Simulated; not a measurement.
# Charge state +1 of H_P in BP (F-43m)

One charge state (+1) of a hydrogen on a lattice site in BP (F-43m), run in a cell of 54 host atoms with 1 P taken out and 1 H put in.

Main program and level: unnamed code; plane-wave PAW DFT, r2SCAN; relaxation and single points of a defect supercell at fixed charge in a uniform background.

**1. The starting structure**

The cell holds 54 atoms: 27 B, 26 P and 1 H. Cell: a = 9.623 Å, b = 9.623 Å, c = 9.623 Å, α = 60.0°, β = 60.0°, γ = 60.0°. It derives from BP (space group F-43m). Nearest the centre at fractional (0.250, 0.583, 0.583): H10 at 0.00 Å, B35 at 1.96 Å, B17 at 1.96 Å, B29 at 1.96 Å, B33 at 1.96 Å, P16 at 3.21 Å, P22 at 3.21 Å, P6 at 3.21 Å. The cell carries charge +1.

Coordinates:

```xyz
54
Lattice="0.0000 6.8048 6.8048 6.8048 0.0000 6.8048 6.8048 6.8048 0.0000" Properties=species:S:1:pos:R:3 pbc="T T T"
B     0.0000    0.0000    0.0000
P     3.4024    3.4024    3.4024
B     2.2683    2.2683    0.0000
P     5.6707    5.6707    3.4024
B     4.5365    4.5365    0.0000
P     7.9389    7.9389    3.4024
B     2.2683    0.0000    2.2683
P     5.6707    3.4024    5.6707
B     4.5365    2.2683    2.2683
H     7.9389    5.6707    5.6707
B     6.8048    4.5365    2.2683
P    10.2072    7.9389    5.6707
B     4.5365    0.0000    4.5365
P     7.9389    3.4024    7.9389
B     6.8048    2.2683    4.5365
P    10.2072    5.6707    7.9389
B     9.0731    4.5365    4.5365
P    12.4755    7.9389    7.9389
B     0.0000    2.2683    2.2683
P     3.4024    5.6707    5.6707
B     2.2683    4.5365    2.2683
P     5.6707    7.9389    5.6707
B     4.5365    6.8048    2.2683
P     7.9389   10.2072    5.6707
B     2.2683    2.2683    4.5365
P     5.6707    5.6707    7.9389
B     4.5365    4.5365    4.5365
P     7.9389    7.9389    7.9389
B     6.8048    6.8048    4.5365
P    10.2072   10.2072    7.9389
B     4.5365    2.2683    6.8048
P     7.9389    5.6707   10.2072
B     6.8048    4.5365    6.8048
P    10.2072    7.9389   10.2072
B     9.0731    6.8048    6.8048
P    12.4755   10.2072   10.2072
B     0.0000    4.5365    4.5365
P     3.4024    7.9389    7.9389
B     2.2683    6.8048    4.5365
P     5.6707   10.2072    7.9389
B     4.5365    9.0731    4.5365
P     7.9389   12.4755    7.9389
B     2.2683    4.5365    6.8048
P     5.6707    7.9389   10.2072
B     4.5365    6.8048    6.8048
P     7.9389   10.2072   10.2072
B     6.8048    9.0731    6.8048
P    10.2072   12.4755   10.2072
B     4.5365    4.5365    9.0731
P     7.9389    7.9389   12.4755
B     6.8048    6.8048    9.0731
P    10.2072   10.2072   12.4755
B     9.0731    9.0731    9.0731
P    12.4755   12.4755   12.4755
```

Screening for the image-charge correction: ε∞ = 9.31, ε0 = 9.42, computed on the host (DFPT, PBEsol, on the r2SCAN cell), and a cell off the functional's own equilibrium shifts the ionic part.

The cell's shortest repeat is 9.6 Å.

Spin is on, and the cell's moment is fixed at 1 μB.

**2. Relaxing the atoms, r2SCAN**

Each atom starts 0.05 Å or so off its site in a random direction: a symmetric start keeps its symmetry, and would miss off-centre moves and Jahn–Teller distortions. Forces are taken on a 2×2×2 shifted mesh. The cell holds 1 electron fewer than the neutral one, with a uniform background that keeps it neutral on the whole. The electron count is odd, so at least one spin is unpaired; this run locks the moment at 1 μB.

Contents of qp1_M1.relax/input.yaml:

```yaml
crystal:
  lattice:
    - [0.0, 2.26826757, 2.26826757]
    - [2.26826757, 0.0, 2.26826757]
    - [2.26826757, 2.26826757, 0.0]
  atoms:
    - { symbol: B, position: [0.0, 0.0, 0.0] }
    - { symbol: P, position: [0.75, 0.75, 0.75] }
  supercell: [3, 3, 3]
  defects: [{ substitution: { at: 9, symbol: H } }]
total_charge: 1
basis:
  ecutwfc: 500
  xc_grid: 2
hamiltonian:
  xc: r2scan
kpoints:
  mp_grid: { grid: [2, 2, 2], shift: [0.5, 0.5, 0.5] }
magnetization:
  spin_polarized: true
  initial_magnetization: 1
  spin_locking: { lock_magnetization: hard }
scf:
  occupations: { method: fixed }
  max_iter: 100
output:
  forces: true
  charged_corrections: { epsilon: 9.31, static_epsilon: 9.42 }
relax:
  f_tol: 0.02
  max_steps: 80
  random_displacement: { amplitude: 0.05, seed: 3559 }
checkpoint:
  write: "../qp1_M1.relax.run"
  compress: false
  write_wavefunctions: true
  write_every: 100000
```

On the command line:

```console
> dft run input.yaml --threads 4 --pin off --max-ram 7536MiB --backend cpu --events-out ev --progress --plain --runs-dir out
```

Numbers of over 12 decimals in the logs are rounded to 6 here.

The log of the run:

```text
[... repeated set-up lines and file paths are left out, and long positions are rounded to six places ...]
Warning: This run holds its total moment fixed (magnetization.spin_locking.lock_magnetization: hard) and mixes its density by anderson or broyden (scf.mixing.algorithm, typed or taken by auto). [...]
Engine: dft, aarch64-unknown-linux-gnu
Pseudopotentials: kind: paw
Pseudopotential: B, paw, valence charge 3, recommended cutoff 500 eV (meta_gga), B.paw
Pseudopotential: P, paw, valence charge 5, recommended cutoff 500 eV (meta_gga), P.paw
Pseudopotential: H, paw, valence charge 1, recommended cutoff 500 eV (meta_gga), H.paw
Functional definition: r2SCAN
  parameter k0 = 0.174
  parameter k1 = 0.065
  parameter a1 = 4.9479
  exchange = r2scan_x(k0 = k0, k1 = k1, a1 = a1)
  correlation = r2scan_c
Crystal: 54 atoms, lattice volume = 630.197 Å³
Basis set: ecut = 500 eV, 16049 PW (Γ), exchange–correlation on 144×144×144 points (8 copies of the dense FFT grid, shifted against one another)
Bands: 160, of which v1, the nominal top of the filled ones, is band 106 counted from 1 (105 counted from 0)
Symmetry: 1 space group operations
k-points: 4 of 8 (time reversal used)
Non-local potential: B, projectors of the file, l = 0: 2, l = 1: 2, l = 2: 1
Non-local potential: P, projectors of the file, l = 0: 2, l = 1: 2, l = 2: 2
Non-local potential: H, projectors of the file, l = 0: 2, l = 1: 1
PAW form: soft (Blöchl's): semilocal exchange-correlation on the pseudo side does not see the compensation charge
PAW frozen core: B, regenerated for the run's functional (the file was generated under x = pbe(κ = 0.804, μ = 0.219515), c = pbe(β = 0.066725))
PAW frozen core: P, regenerated for the run's functional (the file was generated under x = pbe(κ = 0.804, μ = 0.219515), c = pbe(β = 0.066725))
PAW one-centre angular grid: B, 302 points (default); XC on 160 Gauss nodes
PAW one-centre angular grid: P, 302 points (default); XC on 160 Gauss nodes
PAW one-centre angular grid: H, 302 points (default); XC on 160 Gauss nodes
Starting moments: Σ|m| = 1 μB on 54 of 54 sites
Initial wavefunctions: pseudopotential atomic-orbital guess
Functional: x = r2scan, c = r2scan; τ floored in thin density (d = 2e-4 eV/Å³)
SCF iter   1: F=—  HF=-24018.858099 eV  |F-HF|=—  |Δ(HF+E_count)|=         —  Δρ=4.24e-2 (↑4.20e-2 ↓4.24e-2)  dr2=4.68e1  dr2_τ=1.28e0  dr2_m=3.88e-2  M=1.000 μB ∫|m|=1.007 μB  β_m=1.20  ethr=3.10e-3  ⟨swp⟩=5.0  Hψ=4520  notcnv=0  defer=407
preconditioner: auto → Resta (q_TF=auto, 2.273 Å⁻¹)  ε∞=4.5  [insulator: Δε(μ)=0.228 eV  Ē_g=11.543 eV  n_scr=136 (ndim 8)  ℏωp=21.5 eV  f_vac=0.000  ε∞_Penn≈4.5]
spin=Collinear: Resta preconditioning applied to the charge; magnetization (m = ρ↑ − ρ↓) channel mixes plain (no charge-response kernel on spin).
SCF iter   2: F=—  HF=-24012.366055 eV  |F-HF|=—  |Δ(HF+E_count)|=    6.49e0  Δρ=2.93e-2 (↑2.92e-2 ↓2.93e-2)  dr2=2.12e1  dr2_τ=3.82e-2  dr2_m=2.28e-3  M=1.000 μB ∫|m|=1.144 μB  β_m=1.20  ethr=3.10e-3  ⟨swp⟩=2.0  Hψ=1988  notcnv=0  defer=414  κ⁻¹=1.0e0(r=1)
SCF iter   3: F=—  HF=-24009.210132 eV  |F-HF|=—  |Δ(HF+E_count)|=    3.16e0  Δρ=9.99e-3 (↑9.99e-3 ↓9.98e-3)  dr2=2.29e0  dr2_τ=8.48e-3  dr2_m=5.73e-4  M=1.000 μB ∫|m|=1.373 μB  β_m=1.20  ethr=3.10e-3  ⟨swp⟩=3.0  Hψ=1784  notcnv=0  defer=415  κ⁻¹=5.4e-2(r=2)
SCF iter   4: F=—  HF=-24009.161678 eV  |F-HF|=—  |Δ(HF+E_count)|=   4.85e-2  Δρ=5.00e-3 (↑5.00e-3 ↓4.95e-3)  dr2=6.52e-1  dr2_τ=1.57e-3  dr2_m=1.36e-4  M=1.000 μB ∫|m|=1.391 μB  β_m=1.20  ethr=1.09e-3  ⟨swp⟩=2.4  Hψ=1421  notcnv=0  defer=419  κ⁻¹=8.0e-3(r=3)
SCF iter   5: F=—  HF=-24009.135557 eV  |F-HF|=—  |Δ(HF+E_count)|=   2.61e-2  Δρ=1.07e-3 (↑1.07e-3 ↓1.01e-3)  dr2=2.21e-2  dr2_τ=4.87e-4  dr2_m=1.43e-4  M=1.000 μB ∫|m|=1.336 μB  β_m=1.20  ethr=3.09e-4  ⟨swp⟩=2.9  Hψ=1854  notcnv=0  defer=420  κ⁻¹=1.5e-4(r=4)
SCF iter   6: F=—  HF=-24009.138545 eV  |F-HF|=—  |Δ(HF+E_count)|=   2.99e-3  Δρ=6.52e-4 (↑6.17e-4 ↓6.52e-4)  dr2=6.29e-3  dr2_τ=1.26e-4  dr2_m=4.12e-5  M=1.000 μB ∫|m|=1.366 μB  β_m=1.20  ethr=1.05e-5  ⟨swp⟩=3.0  Hψ=1515  notcnv=0  defer=420  κ⁻¹=1.0e-4(r=5)
SCF iter   7: F=—  HF=-24009.141114 eV  |F-HF|=—  |Δ(HF+E_count)|=   2.57e-3  Δρ=3.16e-4 (↑3.01e-4 ↓3.16e-4)  dr2=1.28e-3  dr2_τ=3.17e-5  dr2_m=5.40e-6  M=1.000 μB ∫|m|=1.371 μB  β_m=1.20  ethr=2.98e-6  ⟨swp⟩=3.0  Hψ=2142  notcnv=0  defer=420  κ⁻¹=1.7e-5(r=6)
SCF iter   8: F=—  HF=-24009.141841 eV  |F-HF|=—  |Δ(HF+E_count)|=   7.27e-4  Δρ=1.15e-4 (↑1.15e-4 ↓1.01e-4)  dr2=1.53e-4  dr2_τ=3.47e-6  dr2_m=4.23e-6  M=1.000 μB ∫|m|=1.362 μB  β_m=1.20  ethr=6.09e-7  ⟨swp⟩=2.0  Hψ=1543  notcnv=0  defer=420  κ⁻¹=4.9e-6(r=7)
SCF iter   9: F=—  HF=-24009.141945 eV  |F-HF|=—  |Δ(HF+E_count)|=   1.04e-4  Δρ=3.40e-5 (↑3.40e-5 ↓3.33e-5)  dr2=2.51e-5  dr2_τ=2.28e-7  dr2_m=6.60e-7  M=1.000 μB ∫|m|=1.362 μB  β_m=1.20  ethr=7.24e-8  ⟨swp⟩=2.1  Hψ=1639  notcnv=0  defer=420  κ⁻¹=8.2e-7(r=8)
SCF iter  10: F=—  HF=-24009.141944 eV  |F-HF|=—  |Δ(HF+E_count)|=   1.31e-6  Δρ=1.33e-5 (↑1.27e-5 ↓1.33e-5)  dr2=2.89e-6  dr2_τ=7.75e-8  dr2_m=1.74e-7  M=1.000 μB ∫|m|=1.361 μB  β_m=1.20  ethr=4.74e-9  ⟨swp⟩=4.8  Hψ=3500  notcnv=0  κ⁻¹=3.0e-7(r=8)
SCF iter  11: F=—  HF=-24009.141944 eV  |F-HF|=—  |Δ(HF+E_count)|=   3.18e-7  Δρ=6.72e-6 (↑6.72e-6 ↓6.03e-6)  dr2=7.81e-7  dr2_τ=2.58e-8  dr2_m=4.80e-8  M=1.000 μB ∫|m|=1.361 μB  β_m=1.20  ethr=1.37e-9  ⟨swp⟩=3.5  Hψ=2839  notcnv=0  κ⁻¹=4.4e-7(r=8)
SCF iter  12: F=-24009.141943 eV  HF=-24009.141944 eV  |F-HF|=2.18e-7  |Δ(HF+E_count)|=   4.50e-8  Δρ=3.38e-6 (↑3.38e-6 ↓3.38e-6)  dr2=2.17e-7  dr2_τ=9.54e-9  dr2_m=5.11e-9  M=1.000 μB ∫|m|=1.361 μB  ethr=3.70e-10  ⟨swp⟩=3.4  Hψ=2794  notcnv=0
SCF 1 converged in 12 iterations: F = -24009.141943 eV  dr2 = 2.17e-7
  greatest PAW one-centre occupation: 0.775 electrons in one spin orbital (limit 2), on the P atom at site 5 (counted from 0), in its partial waves of l = 0
relax step   1: F+E_penalty+E_count = -24009.14194340 eV  Δ(F+E_penalty+E_count) = +0.000e0 eV  max|allowed force component| = 1.934e0 eV/Å  Δτ_max = 0.0000 Å  (12 SCF iters, dr2 threshold 1.00e-5 eV, accepted)
[... the SCF cycles and remarks between the steps are left out from here to the last step ...]
relax step   2: F+E_penalty+E_count = -24010.58817178 eV  Δ(F+E_penalty+E_count) = -1.446e0 eV  max|allowed force component| = 1.061e0 eV/Å  Δτ_max = 0.1658 Å  (9 SCF iters, dr2 threshold 1.00e-4 eV, accepted)
relax step   3: F+E_penalty+E_count = -24011.10187980 eV  Δ(F+E_penalty+E_count) = -5.137e-1 eV  max|allowed force component| = 6.932e-1 eV/Å  Δτ_max = 0.1950 Å  (9 SCF iters, dr2 threshold 7.03e-5 eV, accepted)
relax step   4: F+E_penalty+E_count = -24011.45846228 eV  Δ(F+E_penalty+E_count) = -3.566e-1 eV  max|allowed force component| = 1.058e0 eV/Å  Δτ_max = 0.1953 Å  (9 SCF iters, dr2 threshold 1.00e-4 eV, accepted)
relax step   5: F+E_penalty+E_count = -24011.77587663 eV  Δ(F+E_penalty+E_count) = -3.174e-1 eV  max|allowed force component| = 5.518e-1 eV/Å  Δτ_max = 0.1950 Å  (9 SCF iters, dr2 threshold 1.00e-4 eV, accepted)
relax step   6: F+E_penalty+E_count = -24011.88174849 eV  Δ(F+E_penalty+E_count) = -1.059e-1 eV  max|allowed force component| = 8.249e-1 eV/Å  Δτ_max = 0.1953 Å  (9 SCF iters, dr2 threshold 8.28e-5 eV, accepted)
relax step   7: F+E_penalty+E_count = -24011.93376744 eV  Δ(F+E_penalty+E_count) = -5.202e-2 eV  max|allowed force component| = 1.185e-1 eV/Å  Δτ_max = 0.1149 Å  (6 SCF iters, dr2 threshold 1.00e-4 eV, accepted)
relax step   8: F+E_penalty+E_count = -24011.93518083 eV  Δ(F+E_penalty+E_count) = -1.413e-3 eV  max|allowed force component| = 1.340e-2 eV/Å  Δτ_max = 0.0071 Å  (9 SCF iters, dr2 threshold 8.77e-7 eV, accepted)
iter 1 solved again at ethr=8.78e-12 eV; its pass at ethr=3.10e-3 eV (dr2=1.85e-8 eV) is discarded
SCF iter   1: F=—  HF=-24011.935181 eV  |F-HF|=—  |Δ(HF+E_count)|=         —  Δρ=9.30e-7 (↑9.30e-7 ↓7.79e-7)  dr2=1.86e-8  dr2_τ=1.70e-10  dr2_m=1.52e-9  M=1.000 μB ∫|m|=1.263 μB  β_m=1.20  ethr=8.78e-12  ⟨swp⟩=1.0  Hψ=3024  notcnv=0  defer=420
SCF iter   2: F=—  HF=-24011.935181 eV  |F-HF|=—  |Δ(HF+E_count)|=   9.19e-9  Δρ=7.59e-7 (↑7.59e-7 ↓4.86e-7)  dr2=1.62e-8  dr2_τ=6.77e-11  dr2_m=5.93e-10  M=1.000 μB ∫|m|=1.263 μB  β_m=1.20  ethr=8.78e-12  ⟨swp⟩=1.2  Hψ=3020  notcnv=0  κ⁻¹=1.0e0(r=1)
SCF iter   3: F=-24011.935181 eV  HF=-24011.935181 eV  |F-HF|=3.76e-9  |Δ(HF+E_count)|=   2.71e-9  Δρ=4.69e-7 (↑4.69e-7 ↓3.45e-7)  dr2=8.74e-9  dr2_τ=1.95e-11  dr2_m=6.90e-11  M=1.000 μB ∫|m|=1.263 μB  ethr=7.68e-12  ⟨swp⟩=3.5  Hψ=2801  notcnv=0
SCF 9 converged in 3 iterations: F = -24011.935181 eV  dr2 = 8.74e-9
relax step   9: F+E_penalty+E_count = -24011.93518084 eV  Δ(F+E_penalty+E_count) = -8.680e-9 eV  max|allowed force component| = 1.340e-2 eV/Å  Δτ_max = 0.0000 Å  (3 SCF iters, accepted)
NSCF: frozen V_eff on 4 k-points
the band table was solved once a step of the walk had ended and its energy, with any forces and stress, was formed, with the checks that follow a solve (7621 applications of the Hamiltonian). They found nothing against the state; [...]
iter 1 solved again at ethr=4.14e-12 eV; its pass at ethr=3.10e-3 eV (dr2=8.74e-9 eV) is discarded
SCF iter   1: F=—  HF=-24011.935181 eV  |F-HF|=—  |Δ(HF+E_count)|=         —  Δρ=4.69e-7 (↑4.69e-7 ↓3.45e-7)  dr2=8.71e-9  dr2_τ=1.96e-11  dr2_m=6.96e-11  M=1.000 μB ∫|m|=1.263 μB  β_m=1.20  ethr=4.14e-12  ⟨swp⟩=1.0  Hψ=3552  notcnv=0
SCF iter   2: F=-24011.935181 eV  HF=-24011.935181 eV  |F-HF|=9.68e-10  |Δ(HF+E_count)|=  2.22e-10  Δρ=3.02e-7 (↑3.02e-7 ↓2.81e-7)  dr2=4.00e-9  dr2_τ=1.05e-11  dr2_m=4.13e-12  M=1.000 μB ∫|m|=1.263 μB  ethr=4.13e-12  ⟨swp⟩=2.5  Hψ=2121  notcnv=0
SCF 10 converged in 2 iterations: F = -24011.935181 eV  dr2 = 4.00e-9
NSCF: frozen V_eff on 4 k-points
the band table was solved once a step of the walk had ended and its energy, with any forces and stress, was formed, with the checks that follow a solve (4734 applications of the Hamiltonian). They found nothing against the state; [...]
SCF converged after 2 iterations
Stability not checked: this state was not tested for a lower state beside it, because the mixer in use, unlike msr1, does not test its closes by its own steps (another_mixer; see scf.mixing.algorithm and scf.lower_state_search)
Magnetization: 1.0000 μB (106.0000 up, 105.0000 down)
Absolute magnetization: 1.2674 μB (∫|ρ↑−ρ↓|, with the PAW one-centre terms)
Spin contamination: 0.0280 ħ² per cell (⟨S²⟩ above its minimum at these occupations)
Per-site moments (μB) at R_I (Å): [(0.000762774, 0.809089), (-0.000845103, 0.809863), (0.00278769, 0.807634), [... 51 left out ...]
Free energy (F): -24011.935181 eV
Harris-Foulkes:  -24011.935181 eV  (|F-HF|=9.68e-10)
Internal energy: -24011.935181 eV  (E = F + TS)
E sigma→0 (E₀):  -24011.935181 eV
Fermi energy:    9.036313 (↑ 9.036313, ↓ 8.460566) eV
--- Per-component energies (eV) ---
  E_band       = 435.569970
  E_kinetic    = 3197.161873
  E_local      = -1998.003878  (includes V_loc(G=0)·N_el)
  E_nonlocal   = 1162.235700
  E_hartree    = 534.740001
  E_xc         = -2395.372715
  E_vxc        = -2846.141387  (∫ρ·V_xc dr)
  E_paw        = -17131.846170  (= ΣΔE_a)
  E_vpaw       = -279.284539  (= ΣTr[D̂ρ^β])
  E_aug_tail   = -0.000484  (compensation charges beyond the density's cutoff)
  E_vtau       = 130.122998  (kinetic-family band-sum trace: ∫τ·v_τ [+ j·A + Jᵃ·Aᵃ] dr)
  E_ewald      = -7377.989675
  E_core_change = -2.859832  (= ΣΔE_core)
  E_smearing   = -0.000000  (= −TS)
  E_closure    = -0.000000  (closes the sum)
  E_deformation_potential = 15.920448  (in the stress; not in F)
  Σ components = -24011.935181   (vs F -24011.935181, Δ=0.00e0)
--- Forces (eV/Å), atoms counted from 1 ---
  atom   1  B      0.00049365     0.00009653    -0.00071773
  atom   2  P      0.00114084    -0.00128091     0.00112344
  [... 7 atoms left out ...]
  atom  10  H      0.00166727    -0.00076603     0.00511688
  [... 1 atom left out ...]
  atom  12  P      0.00962102     0.00596907    -0.00390722
  [... 3 atoms left out ...]
  atom  16  P     -0.00205907    -0.00344670    -0.00417570
  atom  17  B      0.00095382    -0.00002257    -0.00431783
  [... 10 atoms left out ...]
  atom  28  P     -0.00266901     0.00635198     0.00864204
  atom  29  B     -0.00336178     0.00969403    -0.00667186
  [... 3 atoms left out ...]
  atom  33  B     -0.00674863    -0.00331646    -0.00009386
  [... 1 atom left out ...]
  atom  35  B      0.00298627     0.00348192    -0.00015922
  [... 12 atoms left out ...]
  atom  48  P      0.01335508     0.00515716    -0.00859842
  [... 3 atoms left out ...]
  atom  52  P     -0.00258376     0.00189959     0.00875625
  [... 2 atoms left out ...]
  max |Σ_I F_I| component: 2.48e-3 eV/Å
--- Charged-cell corrections in eV (Makov–Payne, q = +1.000 e, ε = 9.420) ---
  F (periodic)     = -24011.935181  (uncorrected; the corrections below are reported, never added to it)
  E_corr1          = +0.257485  (monopole, q²α_M/2εL)
  F Makov-Payne    = -24011.677696  (F + E_corr1; no measured alignment; for a localised charge, not one spread in a band: unchecked)
  no potential alignment in this run, which stands beside a crystal: run the host's input off dft write-host-input, and read the two finished runs by dft place-levels (neither reads a slab, a wire or a sheet, whose cell leaves a vacuum)
--- Band table (eV; the first three rows and the last of 8) ---
  k-point 0 ↑: bands = ["-7.1842", "-6.1758", "-5.5807", "-5.5491", [... 152 left out ...] "15.3026", "15.5580", "15.5947", "15.8075"]
  k-point 1 ↑: bands = ["-6.8499", "-6.5047", "-6.1524", "-5.8624", [... 152 left out ...] "15.3097", "15.3820", "15.5086", "15.5611"]
  [... further k-points left out ...]
--- Relaxed structure (9 steps of the walk, 9 accepted, 0 SCFs on fresh bases) ---
  F+E_penalty+E_count = -24011.93518084 eV   max|allowed force component| = 1.340e-2 eV/Å
  atoms:
    - { symbol: B, position: [-0.000522, 0.002003, -0.000331] }
    - { symbol: P, position: [0.249465, 0.252374, 0.249269] }
    [... 7 atoms left out ...]
    - { symbol: H, position: [0.281234, 0.487484, 0.614961] }
    [... 1 atom left out ...]
    - { symbol: P, position: [0.248128, 0.583367, 0.917378] }
    [... 3 atoms left out ...]
    - { symbol: P, position: [0.248163, 0.920784, 0.581530] }
    - { symbol: B, position: [-0.037182, 0.681130, 0.678516] }
    [... 10 atoms left out ...]
    - { symbol: P, position: [0.583991, 0.583342, 0.581556] }
    - { symbol: B, position: [0.333530, 0.332291, 0.666972] }
    [... 3 atoms left out ...]
    - { symbol: B, position: [0.345065, 0.681117, 0.296378] }
    [... 1 atom left out ...]
    - { symbol: B, position: [0.344682, 0.681361, 0.678045] }
    [... 12 atoms left out ...]
    - { symbol: P, position: [0.918169, 0.583252, 0.917735] }
    [... 3 atoms left out ...]
    - { symbol: P, position: [0.917054, 0.920635, 0.581566] }
    [... 2 atoms left out ...]
```

Run time: 7.3 min. Hardware: 4 threads of Arm Neoverse V2, shared host; peak memory 3.5 GiB; 29 min of CPU time.

Relaxation path:

| step | energy less that of the first step (eV) | largest force component (eV/Å) |
| --- | --- | --- |
| 1 | 0.0000 | 1.9343 |
| 2 | -1.4462 | 1.0609 |
| 3 | -1.9599 | 0.6932 |
| 4 | -2.3165 | 1.0581 |
| 5 | -2.6339 | 0.5518 |
| 6 | -2.7398 | 0.8249 |
| 7 | -2.7918 | 0.1185 |
| 8 | -2.7932 | 0.0134 |
| 9 | -2.7932 | 0.0134 |

The atoms that moved most (Å, from the sites as typed, ahead of the random displacement, the mean shift of all atoms taken out):

| atom | dx | dy | dz | length |
| --- | --- | --- | --- | --- |
| H10 | -0.442 | 0.429 | -0.444 | 0.759 |
| B17 | 0.174 | -0.171 | -0.159 | 0.291 |
| B33 | -0.158 | -0.171 | 0.174 | 0.291 |
| B35 | 0.172 | 0.156 | 0.173 | 0.289 |
| P14 | 0.025 | -0.008 | 0.010 | 0.028 |
| P16 | 0.011 | -0.024 | 0.011 | 0.028 |
| P52 | 0.010 | -0.009 | 0.025 | 0.028 |
| B23 | 0.015 | -0.003 | 0.015 | 0.021 |

The largest force component ends at 0.0134 eV/Å, within the tolerance of 0.02 eV/Å. The energy fell by 2.79 eV, counted from the randomly displaced start.

Neighbours of H10 at the end:

| atom | distance (Å) |
| --- | --- |
| B29 | 1.219 |
| P4 | 2.604 |
| B17 | 2.606 |
| B33 | 2.607 |
| P6 | 2.612 |
| P22 | 2.613 |
| B35 | 2.620 |
| P46 | 3.278 |
| P8 | 3.279 |
| P48 | 3.291 |
| P26 | 3.294 |
| P12 | 3.300 |
| P28 | 3.301 |

Among the atoms that came to bonding distance: B29–H10 1.22 Å (from 1.96).

[end of part 1 of 2]

[Logs are printed without paths, hosts, clocks, repeated set-up lines and the standing remarks that a program may print on its own settings, such as how far it seeks lower states.]

[Hosts, paths, dates, database ids (printed as entryN), source tags and the programs' standing remarks are cut or masked in the printed files.]

[A defect's name tells the site on which it was built; relaxed atoms can leave that site.]

[For some hosts the program warned that the k-mesh of the response run may be too coarse for force constants and the static dielectric constant; such warnings are not shown here.]
